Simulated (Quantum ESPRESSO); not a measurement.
# Energy mapping worked by hand: NiS

Aim: get Heisenberg couplings of NiS from the energies of collinear orders, with pencil and paper, and test them on an order left out of the fit.

Calculated with Quantum ESPRESSO 7.5; PBE with U = 6 eV on Ni d (ortho-atomic projectors); plane waves with GBRV 1.5 PBE potentials, no spin-orbit coupling.

The database entry behind the starting cell differs from later determinations by our own check (about 0.4 % short), so it need not match the best structure at ambient conditions.

## 1. Set-up

Symmetry: P6_3/mmc, No. 194, hexagonal system. The conventional cell has a = 3.425 Å, b = 3.425 Å, c = 5.340 Å, α = 90.00°, β = 90.00°, γ = 120.00°. Nearest to Ni lie 6 S at 2.39 Å and 2 Ni at 2.67 Å. Nearest to S lie 6 Ni at 2.39 Å. Farther neighbours and most contacts between anions are not listed.

The cell comes from the Crystallography Open Database.

## 2. The parallel order

All energies count from this run.

File pw.in:

```
&CONTROL
  calculation = 'scf'
  prefix = 'pwscf'
  outdir = './tmp'
  pseudo_dir = './pseudo'
  disk_io = 'nowf'
/
&SYSTEM
  ibrav = 0
  celldm(1) = 8
  nat = 4
  ntyp = 2
  ecutwfc = 40
  ecutrho = 280
  nbnd = 35
  occupations = 'smearing'
  smearing = 'fd'
  degauss = 0.00367493
  nspin = 2
  starting_magnetization(1) = 0.1111
  starting_magnetization(2) = 0
/
&ELECTRONS
  conv_thr = 8d-09
  electron_maxstep = 150
  mixing_beta = 0.3
/
ATOMIC_SPECIES
Ni     58.6934 ni_pbe_v1.4.uspp.F.UPF
S      32.0600 s_pbe_v1.4.uspp.F.UPF
CELL_PARAMETERS alat
   0.8090389971054    0.0000000000000    0.0000000000000
  -0.4045194985527    0.7006483241546    0.0000000000000
   0.0000000000000    0.0000000000000    1.2613921881877
ATOMIC_POSITIONS crystal
Ni      0.0000000000    0.0000000000    0.0000000000
Ni      0.0000000000    0.0000000000    0.5000000000
S       0.3333333333    0.6666666667    0.2500000000
S       0.6666666667    0.3333333333    0.7500000000
K_POINTS automatic
8 8 4 0 0 0
HUBBARD {ortho-atomic}
U Ni-3d 6.0000
```

The run is started by

```bash
$ OMP_NUM_THREADS=1 mpirun -n 4 pw.x -nk 4 -in pw.in > pw.out
```

Log:

```text
Program PWSCF v.7.5 starts
     [... lines left out ...]
     number of atoms/cell      =            4
     [... lines left out ...]
     number of electrons       =        48.00
     number of Kohn-Sham states=           35
     kinetic-energy cutoff     =      40.0000  Ry
     charge density cutoff     =     280.0000  Ry
     scf convergence threshold =      8.0E-09
     [... lines left out ...]
     24 Sym. Ops., with inversion, found (12 have fractional translation)
     [... lines left out ...]
     number of k points=    30  Fermi-Dirac smearing, width (Ry)=  0.0037
     [... lines left out ...]
     iteration # 25     ecut=    40.00 Ry     beta= 0.30
     [... lines left out ...]
     Magnetic moment per site  (integrated on atomic sphere of radius R)
     atom   1 (R=0.232)  charge= 16.3126  magn=  1.5552
     atom   2 (R=0.232)  charge= 16.3126  magn=  1.5552
     atom   3 (R=0.232)  charge=  4.1661  magn=  0.2715
     atom   4 (R=0.232)  charge=  4.1661  magn=  0.2715
     [... lines left out ...]
     Tr[ns(  1)] (up, down, total) =   4.94586  3.42735  8.37322
     [... lines left out ...]
     Tr[ns(  2)] (up, down, total) =   4.94586  3.42735  8.37322
     [... lines left out ...]
     the Fermi energy is    12.9726 ev
!    total energy              =    -734.45915329 Ry
     estimated scf accuracy    <          2.3E-09 Ry
     smearing contrib. (-TS)   =      -0.00052373 Ry
     [... lines left out ...]
     total magnetization       =     3.89 Bohr mag/cell
     absolute magnetization    =     3.91 Bohr mag/cell
     convergence has been achieved in  25 iterations
   JOB DONE.
```

Wall time 39 s (4 MPI ranks of Arm Neoverse V2, shared host); peak memory 0.41 GiB.

Spin moment in the atom's sphere by atom:

```tsv
atom	spin moment in the atom's sphere (μB)
Ni1	1.56
Ni2	1.56
S3	0.27
S4	0.27
```

Read from the output:

```
smearing term TS       : 0.007126 eV
magnetization          : 3.891 μB
absolute magnetization : 3.909 μB
final state            : ferromagnetic
```

## 3. The orders used for the fit

The other orders were run with the same settings, on meshes that hold the same points. Free energies are divided by the number of Ni atoms; q is in fractions of the reciprocal vectors of the first run's cell.

```tsv
order	atoms	mesh	free energy (eV)	eV per Ni	largest moment (μB)
F ++	4	8×8×4	-9992.8259	-4996.4129	1.56
AF q=(0,1/2,0) +--+	8	8×4×4	-19986.2624	-4996.5656	1.47
AF q=(0,0,1/2) +-+-	8	8×8×2	-19986.3236	-4996.5809	1.45
```

## 4. Counting neighbours

With E = −Σ J e_i·e_j over ordered pairs of unit vectors, turning a neighbour from parallel to opposed costs 2J a Ni atom. So an order lies 2 Σ n J over the parallel one, n being the opposed neighbours in each shell.

```tsv
shell	distance (Å)	neighbours	opposed in AF q=(0,1/2,0) +--+	opposed in AF q=(0,0,1/2) +-+-	opposed in AF q=(0,1/2,0) +-+-	opposed in AF +-
J1	2.67	2	2	1	0	2
J2	3.42	6	4	0	4	0
J3	4.34	12	4	6	8	12
```

Only J1 and J2 are kept.

## 5. Solving

```
2 × 2 × J1 + 2 × 4 × J2 = -152.7 meV    (AF q=(0,1/2,0) +--+)
2 × 1 × J1 = -168.0 meV    (AF q=(0,0,1/2) +-+-)
J1 = -84.00 meV
J2 = +22.91 meV
```

## 6. The test

The couplings now give the orders that were left out:

```
2 × 4 × (+22.91) = +183.3 meV    (AF q=(0,1/2,0) +-+-)
2 × 2 × (-84.00) = -336.0 meV    (AF +-)
```

The runs themselves:

```tsv
order	atoms	mesh	free energy (eV)	eV per Ni	largest moment (μB)	over the parallel order (meV)	foretold (meV)
AF q=(0,1/2,0) +-+-	8	8×4×4	-19986.2207	-4996.5552	1.43	-142.2	+183.3
AF +-	4	8×8×4	-9993.3528	-4996.6764	1.38	-263.5	-336.0
```

## 7. What came out

| Item | Value |
| --- | --- |
| J1 (Ni–Ni at 2.67 Å) | -84 meV |
| J2 (Ni–Ni at 3.42 Å) | 22.9 meV |
| largest miss on the orders left out | 325 meV |

What this shows: The model misses the 2 orders left out by 325 meV at most, 124 % of the largest energy difference, so it fails: these couplings alone don't describe the crystal. The largest moment changes by 11 % between the orders. Shells that were dropped are folded into the couplings or show in the miss.

[Logs and program files are shortened in this print: banners, set-up blocks, solver, clock and traceback lines can be left out without a mark of their own.]

[Logs are printed without paths, hosts, clocks, repeated set-up lines and the standing remarks that a program may print on its own settings, such as how far it seeks lower states.]

[Hosts, paths, dates, database ids (printed as entryN), source tags and the programs' standing remarks are cut or masked in the printed files.]

[Where a cell is said to come from a database of computed structures, the database is the Materials Project.]
